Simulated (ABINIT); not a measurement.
# SiC (Moissanite): a self-consistent loop beyond G0W0, cycle by cycle

How far does self-consistency move the gap of SiC (Moissanite)?

Program: ABINIT 10.8.3. Level of theory: PBE and many-body steps on it, plane waves. Results are calculated unless marked as measured.

**Experimental background.**

- Gap 3.33 eV: band gap at cryogenic temperature; bulk crystal (literature value) (quoted in “Silicon carbide diodes for neutron detection”, 2020, arxiv:2009.14696).

### 1. Starting point

The structure is hexagonal, space group P6_3mc (No. 186). The conventional cell has a = 3.076 Å, b = 3.076 Å, c = 5.048 Å, α = 90.00°, β = 90.00°, γ = 120.00°. Si has 4 C at 1.87 to 1.94 Å nearest. Nearest to C lie 4 Si at 1.87 to 1.94 Å. Farther neighbours are not listed.

Coordinates:

```cif
data_structure
_symmetry_space_group_name_H-M 'P6_3mc'
_symmetry_Int_Tables_number 186
_cell_length_a 3.0760
_cell_length_b 3.0760
_cell_length_c 5.0480
_cell_angle_alpha 90.000
_cell_angle_beta 90.000
_cell_angle_gamma 120.000
_cell_volume 41.36
loop_
_atom_site_label
_atom_site_type_symbol
_atom_site_symmetry_multiplicity
_atom_site_Wyckoff_symbol
_atom_site_fract_x
_atom_site_fract_y
_atom_site_fract_z
_atom_site_occupancy
Si1 Si 2 b 0.33333 0.66667 0.00000 1
C1 C 2 b 0.33333 0.66667 0.38500 1
```

The cell and positions come from the Crystallography Open Database and are kept as given unless a step says otherwise.

### 2. Empty states on the mesh, 3×3×4 mesh, 81 bands

This step: ABINIT 10.8.3; DFT, PBE, plane waves, norm-conserving pseudopotentials.

The sums over transitions need many empty states on a uniform mesh; this step solves for them.

File run.abi:

```
acell 3*1.0 Angstrom
rprim 
  3.075999999976 0.000000000005 0.000000000000
  -1.537999999993 2.663894142018 0.000000000000
  0.000000000000 0.000000000000 5.048000000000
ntypat 2
znucl 14 6
natom 4
typat 1 1 2 2
xred 
  0.333333333333 0.666666666667 0.000000000000
  0.666666666667 0.333333333333 0.500000000000
  0.333333333333 0.666666666667 0.385000000000
  0.666666666667 0.333333333333 0.885000000000
pp_dirpath "pseudos"
pseudos "Si.upf, C.upf"
ecut 37
ngkpt 3 3 4
nshiftk 1
shiftk 0 0 0
kptopt 1
chksymbreak 0
iscf -2
irdden 1
istwfk *1
nband 81
nbdbuf 6
tolwfr 1e-09
nstep 60
prtvol 0
indata_prefix "in"
outdata_prefix "out"
tmpdata_prefix "tmp"
```

Command:

```bash
> OMP_NUM_THREADS=1 mpirun -n 4 abinit run.abi > log
```

Numbers of over 12 decimals in the logs are rounded to 6 here.

The log of the run:

```text
.Version 10.8.3 of ABINIT. v10.8.2 released Aug 2026.

 Symmetries : space group P6_3 m c (#186); Bravais hP (primitive hexag.)
[... echo of the input left out ...]
== DATASET  1 ==================================================================
-   mpi_nproc: 4, omp_nthreads: 1 (-1 if OMP is not activated)

--- !DatasetInfo
iteration_state: {dtset: 1, }
dimensions: {natom: 4, nkpt: 9, mband: 81, nsppol: 1, nspinor: 1, nspden: 1, mpw: 3018, }
cutoff_energies: {ecut:  37.0, pawecutdg:  -1.0, }
[...]
2.47508    2.49814    2.50122    2.50122    2.57580    2.57580    2.58428    2.62559
   2.66685    2.66685    2.71004    2.71004    2.77954    2.80982    2.80982    2.85896
   2.88480
 prteigrs : prtvol=0 or 1, do not print more k-points.

== END DATASET(S) ==============================================================
================================================================================

 -outvars: echo values of variables after computation  --------
            nband          81
             nkpt           9
          spgroup         186
 [... the other variables as echoed above ...]

 Calculation completed.
```

Elapsed: 16 s, on 4 MPI ranks of Arm Neoverse V1, shared host; peak memory 0.28 GiB.

This step gave:

```yaml
gap: 2.329 eV
k_of_the_valence_top: 0, 0, 0
k_of_the_conduction_bottom: 0.3333, 0.3333, 0
least_direct_gap: 4.403 eV
k_points_computed: 9
lowest_point_of_the_top_converged_band_above_the_valence_top: 66.6053 eV
```

On this mesh the gap is 2.329 eV.

The density comes from a self-consistent run that is not shown.

### 3. Screening, 3×3×4 mesh, 75 bands, screening to 136.1 eV

The RPA dielectric matrix is built and inverted for each q.

This step: RPA screening on PBE, plane waves, norm-conserving pseudopotentials.

Changes to run.abi since step 2:

```diff
@@ -22,10 +22,11 @@
 chksymbreak 0
-iscf -2
-irdden 1
 istwfk *1
-nband 81
-nbdbuf 6
-tolwfr 1e-09
-nstep 60
-prtvol 0
+occopt 1
+irdwfk 1
+optdriver 3
+nband 75
+ecuteps 5
+inclvkb 2
+awtr 1
+symchi 1
 indata_prefix "in"
```

The log of the run:

```text
.Version 10.8.3 of ABINIT. v10.8.2 released Aug 2026.

 Symmetries : space group P6_3 m c (#186); Bravais hP (primitive hexag.)
[... echo of the input left out ...]
== DATASET  1 ==================================================================
-   mpi_nproc: 4, omp_nthreads: 1 (-1 if OMP is not activated)

--- !DatasetInfo
iteration_state: {dtset: 1, }
dimensions: {natom: 4, nkpt: 9, mband: 75, nsppol: 1, nspinor: 1, nspden: 1, mpw: 3018, }
cutoff_energies: {ecut:  37.0, pawecutdg:  -1.0, }
electrons: {nelect:   1.60000000E+01, charge:   0.00000000E+00, occopt:   1.00000000E+00, tsmear:   1.00000000E-02, }

 SCREENING: Calculation of the susceptibility and dielectric matrices

 Based on a program developped by R.W. Godby, V. Olevano, G. Onida, and L. Reining.
 Incorporated in ABINIT by V. Olevano, G.-M. Rignanese, and M. Torrent.
.Using double precision arithmetic ; gwpc =  8

[... cell and pseudopotentials left out ...]
--------------------------------------------------------------------------------

 ==== K-mesh for the wavefunctions ====
 Number of points in the irreducible wedge :     9
[... list of points left out ...]
 Together with 12 symmetry operations and time-reversal symmetry
 yields    36 points in the full Brillouin Zone.

 ==== Q-mesh for the screening function ====
 Number of points in the irreducible wedge :     9
[... list of points left out ...]
 Together with 12 symmetry operations and time-reversal symmetry
 yields    36 points in the full Brillouin Zone.

 setmesh: FFT mesh size selected  =    20x   20x   36
          total number of points  =        14400

 vcoul_init : cutoff-mode = AUXILIARY_FUNCTION
 q-points for optical limit:   1
     1)      0.000010    0.000020    0.000030

- screening: taking advantage of time-reversal symmetry
- Maximum band index for partially occupied states nbvw = 8
- Remaining bands to be divided among processors   nbcw = 67
- Number of bands treated by each node ~16

 Number of electrons calculated from density =   16.0000; Expected =   16.0000
 average of density, n =  0.057319
 r_s =    1.6089
 omega_plasma =   23.0944 [eV]

 calculating chi0 at frequencies [eV] :
  1    0.000000E+00    0.000000E+00
  2    0.000000E+00    2.309436E+01

--------------------------------------------------------------------------------
  q-point number  1        q = ( 0.000000, 0.000000, 0.000000) [r.l.u.]
--------------------------------------------------------------------------------
[... chi0 elements left out ...]
 For q-point:  0.000010 0.000020 0.000030
  dielectric constant =   8.9409
  dielectric constant without local fields =   9.7739

  Average fulfillment of the sum rule on Im[epsilon] for q-point    1 :     77.42  [%]
[... wings left out ...]
  q-point number  2        q = ( 0.333333, 0.000000, 0.000000) [r.l.u.]
--------------------------------------------------------------------------------
[... chi0 elements left out ...]
  Average fulfillment of the sum rule on Im[epsilon] for q-point    2 :     82.41  [%]

 [... 7 further q-points ...]
```

The job ended after 9 s (4 MPI ranks; peak memory 0.51 GiB; 36 s of CPU time).

Numbers from this step:

- ε∞ with local fields, on this mesh, along the program's q direction: 8.941
- the same without local fields: 9.774
- plasma frequency: 23.09 eV
- plane waves in the screening matrix: 135

Local fields lower ε∞ by 9 %. On a Γ-centred mesh this coarse the value itself is usually too large, while a short band sum pulls it down.

### 4. G0W0

The self-energy is evaluated for the states that the input lists, and the levels follow from it, in one-shot runs by the linearised quasiparticle equation.

This step: G0W0 on PBE, plane waves, norm-conserving pseudopotentials.

Changes to run.abi since step 3:

```diff
@@ -25,8 +25,19 @@
 irdwfk 1
-optdriver 3
+optdriver 4
 nband 75
+gwcalctyp 0
+ecutsigx 37
+symsigma 1
+nkptgw 3
+kptgw 
+  0.0000000000 0.0000000000 0.0000000000
+  0.3333333333 0.3333333333 0.0000000000
+  0.3333333333 0.0000000000 0.0000000000
+bdgw 
+  6 10
+  7 10
+  7 10
 ecuteps 5
-inclvkb 2
-awtr 1
-symchi 1
+irdscr 1
+ppmodel 1
 indata_prefix "in"
```

The log of the run:

```text
.Version 10.8.3 of ABINIT. v10.8.2 released Aug 2026.

 Symmetries : space group P6_3 m c (#186); Bravais hP (primitive hexag.)
[... echo of the input left out ...]
== DATASET  1 ==================================================================
-   mpi_nproc: 4, omp_nthreads: 1 (-1 if OMP is not activated)

--- !DatasetInfo
iteration_state: {dtset: 1, }
dimensions: {natom: 4, nkpt: 9, mband: 75, nsppol: 1, nspinor: 1, nspden: 1, mpw: 3018, }
cutoff_energies: {ecut:  37.0, pawecutdg:  -1.0, }
electrons: {nelect:   1.60000000E+01, charge:   0.00000000E+00, occopt:   1.00000000E+00, tsmear:   1.00000000E-02, }

 SIGMA: Calculation of the GW corrections

 Based on a program developped by R.W. Godby, V. Olevano, G. Onida, and L. Reining.
 Incorporated in ABINIT by V. Olevano, G.-M. Rignanese, and M. Torrent.
.Using double precision arithmetic ; gwpc =  8

[... cell and pseudopotentials left out ...]
--------------------------------------------------------------------------------

 ==== K-mesh for the wavefunctions ====
 Number of points in the irreducible wedge :     9
[... list of points left out ...]
 Together with 12 symmetry operations and time-reversal symmetry
 yields    36 points in the full Brillouin Zone.

 ==== Q-mesh for screening function ====
 Number of points in the irreducible wedge :     9
[... list of points left out ...]
 Together with 12 symmetry operations and time-reversal symmetry
 yields    36 points in the full Brillouin Zone.

 vcoul_init : cutoff-mode = AUXILIARY_FUNCTION
 q-points for optical limit:   1
     1)      0.000010    0.000020    0.000030
 setmesh: FFT mesh size selected  =    27x   27x   54
          total number of points  =        39366

 Number of electrons calculated from density =   16.0000; Expected =   16.0000
 average of density, n =  0.057319
 r_s =    1.6089
 omega_plasma =   23.0944 [eV]

 === KS Band Gaps ===
  >>>> For spin  1
   Minimum direct gap =   4.4029 [eV], located at k-point      :   0.3333  0.0000  0.0000
   Fundamental gap    =   2.3294 [eV], Top of valence bands at :   0.0000  0.0000  0.0000
                                       Bottom of conduction at :   0.3333  0.3333  0.0000
 SIGMA fundamental parameters:
 PLASMON POLE MODEL  1
 number of plane-waves for SigmaX                 2997
 number of plane-waves for SigmaC and W            135
 number of plane-waves for wavefunctions          2997
 number of bands                                    75
 number of independent spin polarizations            1
 number of spinorial components                      1
 number of k-points in IBZ                           9
 number of q-points in IBZ                           9
 number of symmetry operations                      12
 number of k-points in BZ                           36
 number of q-points in BZ                           36
 number of frequencies for dSigma/dE                 9
 frequency step for dSigma/dE [eV]                0.25
 number of omega for Sigma on real axis              0
 max omega for Sigma on real axis  [eV]           0.00
 zcut for avoiding poles [eV]                     0.10

 EPSILON^-1 parameters (SCR file):
 dimension of the eps^-1 matrix on file            135
 dimension of the eps^-1 matrix used               135
 number of plane-waves for wavefunctions          2997
 number of bands                                    75
 number of q-points in IBZ                           9
 number of frequencies                               2
 number of real frequencies                          1
 number of imag frequencies                          1

 matrix elements of self-energy operator (all in [eV])

 Perturbative Calculation

--- !SelfEnergy_ee
iteration_state: {dtset: 1, }
kpoint     : [   0.000,    0.000,    0.000, ]
spin       : 1
KS_gap     :    4.620
QP_gap     :    5.352
Delta_QP_KS:    0.733
data: !SigmaeeData |
     Band     E0 <VxcDFT>   SigX SigC(E0)      Z dSigC/dE  Sig(E)    E-E0       E
        6   6.864 -15.103 -17.533   2.444   0.800  -0.249 -15.092   0.012   6.875
        7   6.864 -15.103 -17.533   2.444   0.800  -0.249 -15.092   0.012   6.875
        8   7.139 -14.893 -16.523   1.782   0.806  -0.240 -14.771   0.122   7.261
        9  11.758 -12.138  -6.590  -4.494   0.811  -0.232 -11.282   0.855  12.613
       10  13.157 -12.743  -7.282  -4.476   0.804  -0.243 -11.951   0.792  13.949

--- !SelfEnergy_ee
iteration_state: {dtset: 1, }
kpoint     : [   0.333,    0.333,    0.000, ]
spin       : 1
KS_gap     :    6.371
QP_gap     :    7.275
Delta_QP_KS:    0.904
data: !SigmaeeData |
     Band     E0 <VxcDFT>   SigX SigC(E0)      Z dSigC/dE  Sig(E)    E-E0       E
        7   3.097 -12.978 -16.335   2.888   0.792  -0.263 -13.349  -0.371   2.726
[...]
--- !SelfEnergy_ee
iteration_state: {dtset: 1, }
kpoint     : [   0.333,    0.000,    0.000, ]
spin       : 1
KS_gap     :    4.403
QP_gap     :    5.216
Delta_QP_KS:    0.813
data: !SigmaeeData |
     Band     E0 <VxcDFT>   SigX SigC(E0)      Z dSigC/dE  Sig(E)    E-E0       E
[...]
8   5.937 -14.681 -17.412   2.570   0.799  -0.252 -14.810  -0.129   5.807
        9  10.339 -10.652  -5.654  -4.169   0.825  -0.212  -9.968   0.684  11.024
       10  11.974 -11.345  -6.155  -4.201   0.818  -0.222 -10.536   0.809  12.783

== END DATASET(S) ==============================================================
================================================================================

 -outvars: echo values of variables after computation  --------
           etotal      0.0000000000E+00
            nband          75
             nkpt           9
          spgroup         186
 [... the other variables as echoed above ...]

 Calculation completed.
```

Run time: 5.9 s. Hardware: 4 MPI ranks; peak memory 0.43 GiB.

Numbers from this step:

- G0W0 gap on the points computed: 2.740 eV
- starting gap on the mesh: 2.329 eV
- k of the valence top: 0, 0, 0
- k of the conduction bottom: 0.3333, 0.3333, 0
- Z at the valence top: 0.806
- Z at the conduction bottom: 0.834
- least direct G0W0 gap on the computed points: 5.217 eV

The gap on the mesh goes from 2.33 eV to 2.74 eV, a correction of +0.41 eV.

### 5. Self-consistent COHSEX, cycle 1

This step: self-consistent COHSEX on PBE, plane waves, norm-conserving pseudopotentials.

Changes to run.abi since step 4:

```diff
@@ -27,17 +27,29 @@
 nband 75
-gwcalctyp 0
+gwcalctyp 27
 ecutsigx 37
-symsigma 1
-nkptgw 3
+symsigma 0
+nkptgw 9
 kptgw 
   0.0000000000 0.0000000000 0.0000000000
+  0.3333333333 0.0000000000 0.0000000000
   0.3333333333 0.3333333333 0.0000000000
-  0.3333333333 0.0000000000 0.0000000000
+  0.0000000000 0.0000000000 0.2500000000
+  0.3333333333 0.0000000000 0.2500000000
+  0.3333333333 0.3333333333 0.2500000000
+  0.0000000000 0.0000000000 0.5000000000
+  0.3333333333 0.0000000000 0.5000000000
+  0.3333333333 0.3333333333 0.5000000000
 bdgw 
-  6 10
-  7 10
-  7 10
+  1 22
+  1 22
+  1 22
+  1 22
+  1 22
+  1 22
+  1 22
+  1 22
+  1 22
 ecuteps 5
 irdscr 1
-ppmodel 1
+rhoqpmix 0.3
 indata_prefix "in"
```

The log of the run:

```text
.Version 10.8.3 of ABINIT. v10.8.2 released Aug 2026.

 Symmetries : space group P6_3 m c (#186); Bravais hP (primitive hexag.)
[... echo of the input left out ...]
== DATASET  1 ==================================================================
-   mpi_nproc: 4, omp_nthreads: 1 (-1 if OMP is not activated)

--- !DatasetInfo
iteration_state: {dtset: 1, }
dimensions: {natom: 4, nkpt: 9, mband: 75, nsppol: 1, nspinor: 1, nspden: 1, mpw: 3018, }
cutoff_energies: {ecut:  37.0, pawecutdg:  -1.0, }
electrons: {nelect:   1.60000000E+01, charge:   0.00000000E+00, occopt:   1.00000000E+00, tsmear:   1.00000000E-02, }

 SIGMA: Calculation of the GW corrections

 Based on a program developped by R.W. Godby, V. Olevano, G. Onida, and L. Reining.
 Incorporated in ABINIT by V. Olevano, G.-M. Rignanese, and M. Torrent.
.Using double precision arithmetic ; gwpc =  8

[... cell and pseudopotentials left out ...]
--------------------------------------------------------------------------------

 ==== K-mesh for the wavefunctions ====
 Number of points in the irreducible wedge :     9
[... list of points left out ...]
 Together with 12 symmetry operations and time-reversal symmetry
 yields    36 points in the full Brillouin Zone.

 ==== Q-mesh for screening function ====
 Number of points in the irreducible wedge :     9
[... list of points left out ...]
 Together with 12 symmetry operations and time-reversal symmetry
 yields    36 points in the full Brillouin Zone.

 vcoul_init : cutoff-mode = AUXILIARY_FUNCTION
 q-points for optical limit:   1
     1)      0.000010    0.000020    0.000030
 setmesh: FFT mesh size selected  =    27x   27x   54
          total number of points  =        39366

 Number of electrons calculated from density =   16.0000; Expected =   16.0000
[...]
QP_gap     :    7.874
Delta_QP_KS:    1.825
data: !SigmaeeData |
     Band     E_DFT   <VxcDFT>   E(N-1)  <Hhartree>   SigX  SigC[E(N-1)]    Z     dSigC/dE  Sig[E(N)]  DeltaE  E(N)_pert E(N)_diago
[...]
--- !SelfEnergy_ee
iteration_state: {dtset: 1, }
kpoint     : [   0.333,    0.333,    0.500, ]
spin       : 1
KS_gap     :    6.572
QP_gap     :    8.283
Delta_QP_KS:    1.711
data: !SigmaeeData |
     Band     E_DFT   <VxcDFT>   E(N-1)  <Hhartree>   SigX  SigC[E(N-1)]    Z     dSigC/dE  Sig[E(N)]  DeltaE  E(N)_pert E(N)_diago
[...]
21    28.472   -12.290    28.472    40.762    -3.770    -8.484     1.000     0.000   -12.254     0.036    28.508    28.514
       22    28.472   -12.290    28.472    40.762    -3.770    -8.484     1.000     0.000   -12.254     0.036    28.508    28.514

 New Fermi energy :        2.395544E-01 Ha ,    6.518606E+00 eV
 New Exchange energy :    -5.319701E+00 Ha ,   -1.447564E+02 eV

 === QP Band Gaps ===
  >>>> For spin  1
   Minimum direct gap =   6.0852 [eV], located at k-point      :   0.3333  0.0000  0.0000
   Fundamental gap    =   3.6036 [eV], Top of valence bands at :   0.0000  0.0000  0.0000
                                       Bottom of conduction at :   0.3333  0.3333  0.0000

 writing QP data on file : out_QPS

 Convergence of QP corrections
 >>>>> For spin  1 <<<<<
.  kptgw no:  1; Maximum DeltaE = (  -4.171   0.000) for band index:  1
.  kptgw no:  2; Maximum DeltaE = (  -3.994   0.000) for band index:  1
.  kptgw no:  3; Maximum DeltaE = (  -3.730   0.000) for band index:  2
[...]
.  kptgw no:  8; Maximum DeltaE = (  -3.885   0.000) for band index:  1
.  kptgw no:  9; Maximum DeltaE = (  -3.699   0.000) for band index:  1

== END DATASET(S) ==============================================================
================================================================================

 -outvars: echo values of variables after computation  --------
           etotal      0.0000000000E+00
            nband          75
             nkpt           9
          spgroup         186
 [... the other variables as echoed above ...]

 Calculation completed.
```

Wall time 23 s (4 MPI ranks); peak memory 1 GiB.

This step gave:

```yaml
quasiparticle_gap_on_the_mesh: 3.603 eV
gap_of_the_density_functional_on_the_mesh: 2.329 eV
k_of_the_valence_top: 0, 0, 0
k_of_the_conduction_bottom: 0.3333, 0.3333, 0
z_at_the_valence_top: 1
z_at_the_conduction_bottom: 1
least_direct_quasiparticle_gap_on_the_computed_points: 6.085 eV
```

Against G0W0 in ABINIT (3×3×4 mesh, 75 bands, screening to 136.1 eV, Godby-Needs plasmon pole), the gap moves by +0.863 eV.

[end of part 1 of 4]

[Paths, hosts, dates, memory and timing lines, banners, echoed tables and standing remarks are left out of the program output.]

[Logs are printed without paths, hosts, clocks, repeated set-up lines and the standing remarks that a program may print on its own settings, such as how far it seeks lower states.]

[Runs of the session that timed out or met a known fault of the program may be left out.]

[Hosts, paths, dates, database ids (printed as entryN), source tags and the programs' standing remarks are cut or masked in the printed files.]

[G0W0 gaps are taken among the corrected bands and points alone; a level outside them can change the order at an edge.]

[Where the unnamed code stands beside ABINIT at settings called matched, ABINIT's density can come from a denser mesh and the files from another edition; pairs whose starting gaps differed by over 0.03 eV were left out, so agreement reads better than it is.]
